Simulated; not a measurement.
# MgF2 (P4_2/mnm): Sn_Mg, q = +1

One charge state (+1) of a substitutional impurity in MgF2 (P4_2/mnm), run in a cell of 72 host atoms with 1 Mg taken out and 1 Sn put in.

Main program and level: unnamed code; plane-wave PAW DFT, PBEsol; relaxation and single points of a defect supercell at fixed charge in a uniform background.

### 1. The starting structure

The cell holds 72 atoms: 23 Mg, 48 F and 1 Sn. Its edges and angles: a = 9.279 Å, b = 9.279 Å, c = 9.191 Å, α = 90.0°, β = 90.0°, γ = 90.0°. It derives from MgF2 (space group P4_2/mnm). Nearest the centre at fractional (0.500, 0.500, 0.667): Sn68 at 0.00 Å, F15 at 1.99 Å, F71 at 1.99 Å, F28 at 2.00 Å, F54 at 2.00 Å, F34 at 2.00 Å, F48 at 2.00 Å, Mg62 at 3.06 Å. The cell carries charge +1.

Coordinates:

```xyz
72
Lattice="9.2787 0.0000 0.0000 0.0000 9.2787 0.0000 0.0000 0.0000 9.1909" Properties=species:S:1:pos:R:3 pbc="T T T"
Mg    2.3197    2.3197    1.5318
Mg    0.0000    0.0000    0.0000
F     3.2315    3.2315    0.0000
F     3.7276    0.9118    1.5318
F     1.4079    1.4079    0.0000
F     0.9118    3.7276    1.5318
Mg    2.3197    2.3197    4.5955
Mg    0.0000    0.0000    3.0636
F     3.2315    3.2315    3.0636
F     3.7276    0.9118    4.5955
F     1.4079    1.4079    3.0636
F     0.9118    3.7276    4.5955
Mg    2.3197    2.3197    7.6591
Mg    0.0000    0.0000    6.1273
F     3.2315    3.2315    6.1273
F     3.7276    0.9118    7.6591
F     1.4079    1.4079    6.1273
F     0.9118    3.7276    7.6591
Mg    2.3197    6.9591    1.5318
Mg    0.0000    4.6394    0.0000
F     3.2315    7.8709    0.0000
F     3.7276    5.5512    1.5318
F     1.4079    6.0472    0.0000
F     0.9118    8.3669    1.5318
Mg    2.3197    6.9591    4.5955
Mg    0.0000    4.6394    3.0636
F     3.2315    7.8709    3.0636
F     3.7276    5.5512    4.5955
F     1.4079    6.0472    3.0636
F     0.9118    8.3669    4.5955
Mg    2.3197    6.9591    7.6591
Mg    0.0000    4.6394    6.1273
F     3.2315    7.8709    6.1273
F     3.7276    5.5512    7.6591
F     1.4079    6.0472    6.1273
F     0.9118    8.3669    7.6591
Mg    6.9591    2.3197    1.5318
Mg    4.6394    0.0000    0.0000
F     7.8709    3.2315    0.0000
F     8.3669    0.9118    1.5318
F     6.0472    1.4079    0.0000
F     5.5512    3.7276    1.5318
Mg    6.9591    2.3197    4.5955
Mg    4.6394    0.0000    3.0636
F     7.8709    3.2315    3.0636
F     8.3669    0.9118    4.5955
F     6.0472    1.4079    3.0636
F     5.5512    3.7276    4.5955
Mg    6.9591    2.3197    7.6591
Mg    4.6394    0.0000    6.1273
F     7.8709    3.2315    6.1273
F     8.3669    0.9118    7.6591
F     6.0472    1.4079    6.1273
F     5.5512    3.7276    7.6591
Mg    6.9591    6.9591    1.5318
Mg    4.6394    4.6394    0.0000
F     7.8709    7.8709    0.0000
F     8.3669    5.5512    1.5318
F     6.0472    6.0472    0.0000
F     5.5512    8.3669    1.5318
Mg    6.9591    6.9591    4.5955
Mg    4.6394    4.6394    3.0636
F     7.8709    7.8709    3.0636
F     8.3669    5.5512    4.5955
F     6.0472    6.0472    3.0636
F     5.5512    8.3669    4.5955
Mg    6.9591    6.9591    7.6591
Sn    4.6394    4.6394    6.1273
F     7.8709    7.8709    6.1273
F     8.3669    5.5512    7.6591
F     6.0472    6.0472    6.1273
F     5.5512    8.3669    7.6591
```

Known beforehand: the electronic dielectric constant, (2.03, 2.03, 2.06), and the static one, (5.73, 5.73, 4.84), from a response run on this crystal (DFPT, PBEsol) at that run's own cell.

The cell's shortest repeat is 9.2 Å.

The total moment is held at 1 μB.

### 2. Relaxing the atoms, PBEsol

Each atom starts 0.05 Å or so off its site in a random direction: a symmetric start keeps its symmetry, and would miss off-centre moves and Jahn–Teller distortions. Forces are taken at one point at (¼, ¼, ¼). The cell holds 1 electron fewer than the neutral one, with a uniform background that keeps it neutral on the whole. The electron count is odd, so at least one spin is unpaired; this run locks the moment at 1 μB.

Contents of qp1_M1.relax/input.yaml:

```yaml
crystal:
  lattice:
    - [4.63936861, 0.0, 0.0]
    - [0.0, 4.63936861, 0.0]
    - [0.0, 0.0, 3.06364118]
  atoms:
    - { symbol: Mg, position: [0.5, 0.5, 0.5] }
    - { symbol: Mg, position: [0.0, 0.0, 0.0] }
    - { symbol: F, position: [0.69653738, 0.69653738, 0.0] }
    - { symbol: F, position: [0.80346262, 0.19653738, 0.5] }
    - { symbol: F, position: [0.30346262, 0.30346262, 0.0] }
    - { symbol: F, position: [0.19653738, 0.80346262, 0.5] }
  supercell: [2, 2, 3]
  defects: [{ substitution: { at: 67, symbol: Sn } }]
total_charge: 1
basis:
  ecutwfc: 420
  xc_grid: 2
hamiltonian:
  xc: pbesol
  pseudopotentials: { kind: paw, paw: { folder: soft_1 }, xc_functional: pbe }
kpoints:
  mp_grid: { grid: [1, 1, 1], shift: [0.25, 0.25, 0.25] }
magnetization:
  spin_polarized: true
  initial_magnetization: 1
  spin_locking: { lock_magnetization: hard }
scf:
  occupations: { method: fixed }
  max_iter: 80
output:
  forces: true
  charged_corrections: { epsilon: [2.03, 2.03, 2.06], static_epsilon: [5.73, 5.73, 4.84] }
relax:
  f_tol: 0.02
  max_steps: 80
  random_displacement: { amplitude: 0.05, seed: 8219 }
checkpoint:
  write: "../qp1_M1.relax.run"
  compress: false
  write_wavefunctions: true
  write_every: 100000
```

On the command line:

```sh
$ dft run input.yaml --threads 8 --pin off --max-ram 15073MiB --backend cpu --events-out ev --progress --plain --runs-dir out
```

Numbers of over 12 decimals in the logs are rounded to 6 here.

The program printed:

```text
[... repeated set-up lines and file paths are left out, and long positions are rounded to six places ...]
Engine: dft, x86_64-unknown-linux-gnu
Pseudopotentials: kind: paw
Pseudopotential: Mg, paw, valence charge 10, recommended cutoff 420 eV (normal), soft_1/Mg.paw
Pseudopotential: F, paw, valence charge 7, recommended cutoff 420 eV (normal), soft_1/F.paw
Pseudopotential: Sn, paw, valence charge 14, recommended cutoff 420 eV (normal), soft_1/Sn.paw
Functional definition: PBEsol
  exchange = pbesol_x
  correlation = pbesol_c
Crystal: 72 atoms, lattice volume = 791.292 Å³
Basis set: ecut = 420 eV, 15483 PW (Γ), exchange–correlation on 128×128×128 points (8 copies of the dense FFT grid, shifted against one another)
Bands: 362, of which v1, the nominal top of the filled ones, is band 290 counted from 1 (289 counted from 0)
Symmetry: 1 space group operations
k-points: 1
Non-local potential: Mg, projectors of the file, l = 0: 3, l = 1: 2, l = 2: 1
Non-local potential: F, projectors of the file, l = 0: 2, l = 1: 2, l = 2: 1
Non-local potential: Sn, projectors of the file, l = 0: 2, l = 1: 2, l = 2: 2, l = 3: 1
PAW form: soft (Blöchl's): semilocal exchange-correlation on the pseudo side does not see the compensation charge
PAW frozen core: Mg, regenerated for the run's functional, and the local potential with it (the file was generated under x = pbe(κ = 0.804, μ = 0.219515), c = pbe(β = 0.066725))
PAW frozen core: F, regenerated for the run's functional, and the local potential with it (the file was generated under x = pbe(κ = 0.804, μ = 0.219515), c = pbe(β = 0.066725))
PAW frozen core: Sn, regenerated for the run's functional, and the local potential with it (the file was generated under x = pbe(κ = 0.804, μ = 0.219515), c = pbe(β = 0.066725))
PAW one-centre angular grid: Mg, 110 points (default); XC on 64 Gauss nodes
PAW one-centre angular grid: F, 110 points (default); XC on 64 Gauss nodes
PAW one-centre angular grid: Sn, 590 points (default); XC on 64 Gauss nodes
Initial density: superposition of atomic densities (chi_scale 0.1, normalization cell, long waves kept (reshape's long-wave potential 0.15 eV rms))
Starting moments: Σ|m| = 1 μB on 72 of 72 sites
Initial wavefunctions: pseudopotential atomic-orbital guess
Functional: x = pbesol(κ = 0.804, μ = 0.123457), c = pbesol(β = 0.046)
SCF iter   1: F=—  HF=-88493.625626 eV  |F-HF|=—  |Δ(HF+E_count)|=         —  Δρ=5.91e-2 (↑5.69e-2 ↓5.91e-2)  dr2=7.27e1  dr2_m=1.61e-1  M=1.000 μB ∫|m|=1.043 μB  β_m=0.30  ethr=3.10e-3  ⟨swp⟩=5.0  Hψ=2152  notcnv=0  defer=138
preconditioner: auto → Resta (q_TF=auto, 2.590 Å⁻¹)  ε∞=3.0  [insulator: Δε(μ)=2.401 eV  Ē_g=18.383 eV  n_scr=250 (ndim 8)  ℏωp=25.9 eV  f_vac=0.004  ε∞_Penn≈3.0]
spin=Collinear: Resta preconditioning applied to the charge; magnetization (m = ρ↑ − ρ↓) channel mixes plain (no charge-response kernel on spin).
SCF iter   2: F=—  HF=-88476.692293 eV  |F-HF|=—  |Δ(HF+E_count)|=    1.69e1  Δρ=3.55e-2 (↑3.39e-2 ↓3.55e-2)  dr2=3.00e1  dr2_m=8.52e-2  M=1.000 μB ∫|m|=1.045 μB  β_m=0.51  ethr=3.10e-3  ⟨swp⟩=2.0  Hψ=1318  notcnv=0  defer=135
SCF iter   3: F=—  HF=-88467.949096 eV  |F-HF|=—  |Δ(HF+E_count)|=    8.74e0  Δρ=9.64e-3 (↑9.28e-3 ↓9.64e-3)  dr2=3.40e0  dr2_m=7.25e-3  M=1.000 μB ∫|m|=1.045 μB  β_m=0.62  ethr=3.10e-3  ⟨swp⟩=3.0  Hψ=1183  notcnv=0  defer=140
SCF iter   4: F=—  HF=-88467.145873 eV  |F-HF|=—  |Δ(HF+E_count)|=   8.03e-1  Δρ=2.41e-3 (↑2.41e-3 ↓2.40e-3)  dr2=2.01e-1  dr2_m=7.70e-5  M=1.000 μB ∫|m|=1.051 μB  β_m=0.71  ethr=5.88e-4  ⟨swp⟩=3.5  Hψ=1244  notcnv=0  defer=141
SCF iter   5: F=—  HF=-88467.147532 eV  |F-HF|=—  |Δ(HF+E_count)|=   1.66e-3  Δρ=8.12e-4 (↑8.12e-4 ↓8.06e-4)  dr2=1.50e-2  dr2_m=2.38e-5  M=1.000 μB ∫|m|=1.048 μB  β_m=0.85  ethr=3.48e-5  ⟨swp⟩=2.5  Hψ=1264  notcnv=0  defer=141
SCF iter   6: F=—  HF=-88467.159929 eV  |F-HF|=—  |Δ(HF+E_count)|=   1.24e-2  Δρ=6.17e-4 (↑6.06e-4 ↓6.17e-4)  dr2=6.47e-3  dr2_m=3.78e-6  M=1.000 μB ∫|m|=1.047 μB  β_m=0.72  ethr=2.59e-6  ⟨swp⟩=2.5  Hψ=990  notcnv=0  defer=141
SCF iter   7: F=—  HF=-88467.161045 eV  |F-HF|=—  |Δ(HF+E_count)|=   1.12e-3  Δρ=7.68e-5 (↑7.51e-5 ↓7.68e-5)  dr2=1.18e-4  dr2_m=3.63e-7  M=1.000 μB ∫|m|=1.047 μB  β_m=0.86  ethr=1.12e-6  ⟨swp⟩=2.0  Hψ=1058  notcnv=0  defer=141
SCF iter   8: F=—  HF=-88467.161287 eV  |F-HF|=—  |Δ(HF+E_count)|=   2.42e-4  Δρ=4.22e-5 (↑4.00e-5 ↓4.22e-5)  dr2=2.98e-5  dr2_m=6.14e-8  M=1.000 μB ∫|m|=1.047 μB  β_m=0.73  ethr=2.03e-8  ⟨swp⟩=2.5  Hψ=1124  notcnv=0  defer=141
SCF iter   9: F=-88467.161286 eV  HF=-88467.161285 eV  |F-HF|=7.85e-7  |Δ(HF+E_count)|=   1.72e-6  Δρ=1.04e-5 (↑1.03e-5 ↓1.04e-5)  dr2=2.17e-6  dr2_m=3.97e-9  M=1.000 μB ∫|m|=1.047 μB  ethr=1.73e-9  ⟨swp⟩=4.0  Hψ=2005  notcnv=0
SCF 1 converged in 9 iterations: F = -88467.161286 eV  dr2 = 2.17e-6
  greatest PAW one-centre occupation: 1.000 electrons in one spin orbital (limit 2), on the Mg atom at site 43 (counted from 0), in its partial waves of l = 0
relax step   1: F+E_penalty+E_count = -88467.16128613 eV  Δ(F+E_penalty+E_count) = +0.000e0 eV  max|allowed force component| = 2.043e0 eV/Å  Δτ_max = 0.0000 Å  (9 SCF iters, dr2 threshold 1.00e-5 eV, accepted)
[... the SCF cycles and remarks between the steps are left out from here to the last step ...]
relax step   2: F+E_penalty+E_count = -88468.41335422 eV  Δ(F+E_penalty+E_count) = -1.252e0 eV  max|allowed force component| = 9.555e-1 eV/Å  Δτ_max = 0.0844 Å  (6 SCF iters, dr2 threshold 1.00e-4 eV, accepted)
relax step   3: F+E_penalty+E_count = -88468.93095108 eV  Δ(F+E_penalty+E_count) = -5.176e-1 eV  max|allowed force component| = 1.416e-1 eV/Å  Δτ_max = 0.0784 Å  (6 SCF iters, dr2 threshold 5.71e-5 eV, accepted)
relax step   4: F+E_penalty+E_count = -88468.94578308 eV  Δ(F+E_penalty+E_count) = -1.483e-2 eV  max|allowed force component| = 2.421e-2 eV/Å  Δτ_max = 0.0209 Å  (6 SCF iters, dr2 threshold 1.25e-6 eV, accepted)
SCF iter   1: F=—  HF=-88468.944417 eV  |F-HF|=—  |Δ(HF+E_count)|=         —  Δρ=2.08e-4 (↑1.87e-4 ↓2.08e-4)  dr2=5.30e-4  dr2_m=9.45e-6  M=1.000 μB ∫|m|=1.055 μB  β_m=0.30  ethr=6.24e-7  ⟨swp⟩=4.0  Hψ=1499  notcnv=0  defer=141
SCF iter   2: F=—  HF=-88468.944365 eV  |F-HF|=—  |Δ(HF+E_count)|=   5.13e-5  Δρ=1.47e-4 (↑1.32e-4 ↓1.47e-4)  dr2=2.68e-4  dr2_m=4.77e-6  M=1.000 μB ∫|m|=1.055 μB  β_m=0.65  ethr=9.15e-8  ⟨swp⟩=1.0  Hψ=774  notcnv=0  defer=130
SCF iter   3: F=—  HF=-88468.944347 eV  |F-HF|=—  |Δ(HF+E_count)|=   1.81e-5  Δρ=1.15e-5 (↑1.10e-5 ↓1.15e-5)  dr2=2.29e-6  dr2_m=1.53e-8  M=1.000 μB ∫|m|=1.055 μB  β_m=0.72  ethr=4.62e-8  ⟨swp⟩=2.0  Hψ=1047  notcnv=0  defer=130
SCF iter   4: F=—  HF=-88468.946172 eV  |F-HF|=—  |Δ(HF+E_count)|=   1.83e-3  Δρ=6.16e-6 (↑6.16e-6 ↓6.08e-6)  dr2=6.12e-7  dr2_m=2.00e-9  M=1.000 μB ∫|m|=1.055 μB  β_m=0.68  ethr=3.95e-10  ⟨swp⟩=2.0  Hψ=1123  notcnv=0  defer=130
SCF iter   5: F=-88468.946172 eV  HF=-88468.946172 eV  |F-HF|=7.17e-9  |Δ(HF+E_count)|=   2.70e-8  Δρ=1.45e-6 (↑1.42e-6 ↓1.45e-6)  dr2=4.65e-8  dr2_m=5.40e-10  M=1.000 μB ∫|m|=1.055 μB  ethr=1.73e-11  ⟨swp⟩=3.0  Hψ=2306  notcnv=0
SCF 5 converged in 5 iterations: F = -88468.946172 eV  dr2 = 4.65e-8
relax step   5: F+E_penalty+E_count = -88468.94617243 eV  Δ(F+E_penalty+E_count) = -3.893e-4 eV  max|allowed force component| = 1.972e-3 eV/Å  Δτ_max = 0.0036 Å  (5 SCF iters, accepted)
NSCF: frozen V_eff on 1 k-points
the band table was solved once a step of the walk had ended and its energy, with any forces and stress, was formed, with the checks that follow a solve (3009 applications of the Hamiltonian). They found nothing against the state; [...]
SCF converged after 5 iterations
Magnetization: 1.0000 μB (290.0000 up, 289.0000 down)
Absolute magnetization: 1.0388 μB (∫|ρ↑−ρ↓|, with the PAW one-centre terms)
Spin contamination: 0.0005 ħ² per cell (⟨S²⟩ above its minimum at these occupations)
Per-site moments (μB) at R_I (Å): [(3.349158228839756e-5, 0.819277), (6.154990629282342e-6, 0.813890), (0.000697298, 0.821928), [... 69 left out ...]
Free energy (F): -88468.946172 eV
Harris-Foulkes:  -88468.946172 eV  (|F-HF|=7.17e-9)
Internal energy: -88468.946172 eV  (E = F + TS)
E sigma→0 (E₀):  -88468.946172 eV
Fermi energy:    5.682951 (↑ 5.682951, ↓ 2.429723) eV
--- Per-component energies (eV) ---
  E_band       = -9563.416625
  E_kinetic    = 11339.264901
  E_local      = -65482.187144  (includes V_loc(G=0)·N_el)
  E_nonlocal   = 8838.722423
  E_hartree    = 23066.376908
  E_xc         = -4398.416216
  E_vxc        = -5600.440793  (∫ρ·V_xc dr)
  E_paw        = -20480.108840  (= ΣΔE_a)
  E_vpaw       = -4791.559656  (= ΣTr[D̂ρ^β])
  E_aug_tail   = 0.030039  (compensation charges beyond the density's cutoff)
  E_ewald      = -41356.304163
  E_core_change = 3.675921  (= ΣΔE_core)
  E_smearing   = -0.000000  (= −TS)
  E_closure    = -0.000000  (closes the sum)
  E_deformation_potential = 13.084399  (in the stress; not in F)
  Σ components = -88468.946172   (vs F -88468.946172, Δ=0.00e0)
--- Forces (eV/Å), atoms counted from 1 ---
  atom   1  Mg     0.00064222     0.00186865    -0.00020926
  atom   2  Mg     0.00049155     0.00049355    -0.00050003
  [... 12 atoms left out ...]
  atom  15  F      0.00102164     0.00117790    -0.00054171
  [... 12 atoms left out ...]
  atom  28  F      0.00093970    -0.00121929     0.00133909
  [... 5 atoms left out ...]
  atom  34  F      0.00099840    -0.00093932    -0.00113008
  atom  35  F      0.00025600    -0.00010948    -0.00016834
  [... 12 atoms left out ...]
  atom  48  F     -0.00071274     0.00066964    -0.00010222
  [... 5 atoms left out ...]
  atom  54  F     -0.00048803     0.00091631    -0.00036608
  [... 1 atom left out ...]
  atom  56  Mg    -0.00063533    -0.00012346    -0.00197226
  [... 5 atoms left out ...]
  atom  62  Mg    -0.00076517     0.00001771     0.00136674
  [... 5 atoms left out ...]
  atom  68  Sn    -0.00035632     0.00011037    -0.00004419
  [... 2 atoms left out ...]
  atom  71  F     -0.00100806    -0.00031462    -0.00019157
  [... 1 atom left out ...]
  max |Σ_I F_I| component: 1.38e-4 eV/Å
--- Charged-cell corrections in eV (Makov–Payne, q = +1.000 e, ε = [5.730, 5.730, 4.840]) ---
  F (periodic)     = -88468.946172  (uncorrected; the corrections below are reported, never added to it)
  E_corr1          = +0.406973  (monopole, q²α_M/2ε̄L, of the cell on which ε is isotropic)
  F Makov-Payne    = -88468.539200  (F + E_corr1; no measured alignment; for a localised charge, not one spread in a band: unchecked)
  no potential alignment in this run, which stands beside a crystal: run the host's input off dft write-host-input, and read the two finished runs by dft place-levels (neither reads a slab, a wire or a sheet, whose cell leaves a vacuum)
--- Band table (eV) ---
  k-point 0 ↑: bands = ["-68.1180", "-68.1156", "-67.9520", "-67.9517", [... 354 left out ...] "18.0501", "18.0973", "18.1115", "18.1707"]
  k-point 0 ↓: bands = ["-68.1178", "-68.1154", "-67.9515", "-67.9513", [... 354 left out ...] "18.0596", "18.1086", "18.1178", "18.1829"]
--- Relaxed structure (5 steps of the walk, 5 accepted, 0 SCFs on fresh bases) ---
  F+E_penalty+E_count = -88468.94617243 eV   max|allowed force component| = 1.972e-3 eV/Å
  atoms:
    - { symbol: Mg, position: [0.251603, 0.251408, 0.166385] }
    - { symbol: Mg, position: [0.000630, 0.000480, 0.002156] }
    [... 12 atoms left out ...]
    - { symbol: F, position: [0.340130, 0.339813, 0.666390] }
    [... 12 atoms left out ...]
    - { symbol: F, position: [0.398307, 0.602838, 0.485328] }
    [... 5 atoms left out ...]
    - { symbol: F, position: [0.398291, 0.602822, 0.847462] }
    - { symbol: F, position: [0.157355, 0.649628, 0.666396] }
    [... 12 atoms left out ...]
    - { symbol: F, position: [0.602882, 0.398262, 0.485667] }
    [... 5 atoms left out ...]
    - { symbol: F, position: [0.602860, 0.398243, 0.847130] }
    [... 1 atom left out ...]
    - { symbol: Mg, position: [0.500672, 0.500454, 0.009280] }
    [... 5 atoms left out ...]
    - { symbol: Mg, position: [0.500681, 0.500459, 0.323521] }
    [... 5 atoms left out ...]
    - { symbol: Sn, position: [0.500446, 0.500665, 0.666398] }
    [... 2 atoms left out ...]
    - { symbol: F, position: [0.661298, 0.660976, 0.666387] }
    [... 1 atom left out ...]
```

Run time: 37 s. Hardware: 8 threads of Intel Xeon at 2.60GHz (Ice Lake), shared host; peak memory 3.4 GiB.

Step by step:

| step | energy less that of the first step (eV) | largest force component (eV/Å) |
| --- | --- | --- |
| 1 | 0.0000 | 2.0430 |
| 2 | -1.2521 | 0.9555 |
| 3 | -1.7697 | 0.1416 |
| 4 | -1.7845 | 0.0242 |
| 5 | -1.7849 | 0.0020 |

The atoms that moved most (Å, from the sites as typed, ahead of the random displacement, the mean shift of all atoms taken out):

| atom | dx | dy | dz | length |
| --- | --- | --- | --- | --- |
| F34 | -0.038 | 0.038 | 0.132 | 0.143 |
| F28 | -0.038 | 0.038 | -0.132 | 0.143 |
| F54 | 0.037 | -0.037 | 0.129 | 0.139 |
| F48 | 0.037 | -0.037 | -0.129 | 0.139 |
| F15 | -0.081 | -0.083 | 0.000 | 0.116 |
| F71 | 0.083 | 0.081 | 0.000 | 0.116 |
| Mg61 | 0.069 | 0.069 | -0.043 | 0.107 |
| Mg7 | -0.069 | -0.069 | -0.043 | 0.107 |

The largest force component ends at 0.0020 eV/Å, within the tolerance of 0.02 eV/Å. The energy fell by 1.78 eV, counted from the randomly displaced start.

Neighbours of Sn68 at the end:

| atom | distance (Å) |
| --- | --- |
| F71 | 2.107 |
| F15 | 2.107 |
| F54 | 2.137 |
| F48 | 2.137 |
| F34 | 2.137 |
| F28 | 2.137 |
| Mg62 | 3.151 |
| Mg56 | 3.151 |

[end of part 1 of 2]

[Logs are printed without paths, hosts, clocks, repeated set-up lines and the standing remarks that a program may print on its own settings, such as how far it seeks lower states.]

[Hosts, paths, dates, database ids (printed as entryN), source tags and the programs' standing remarks are cut or masked in the printed files.]

[A defect's name tells the site on which it was built; relaxed atoms can leave that site.]

[For some hosts the program warned that the k-mesh of the response run may be too coarse for force constants and the static dielectric constant; such warnings are not shown here.]
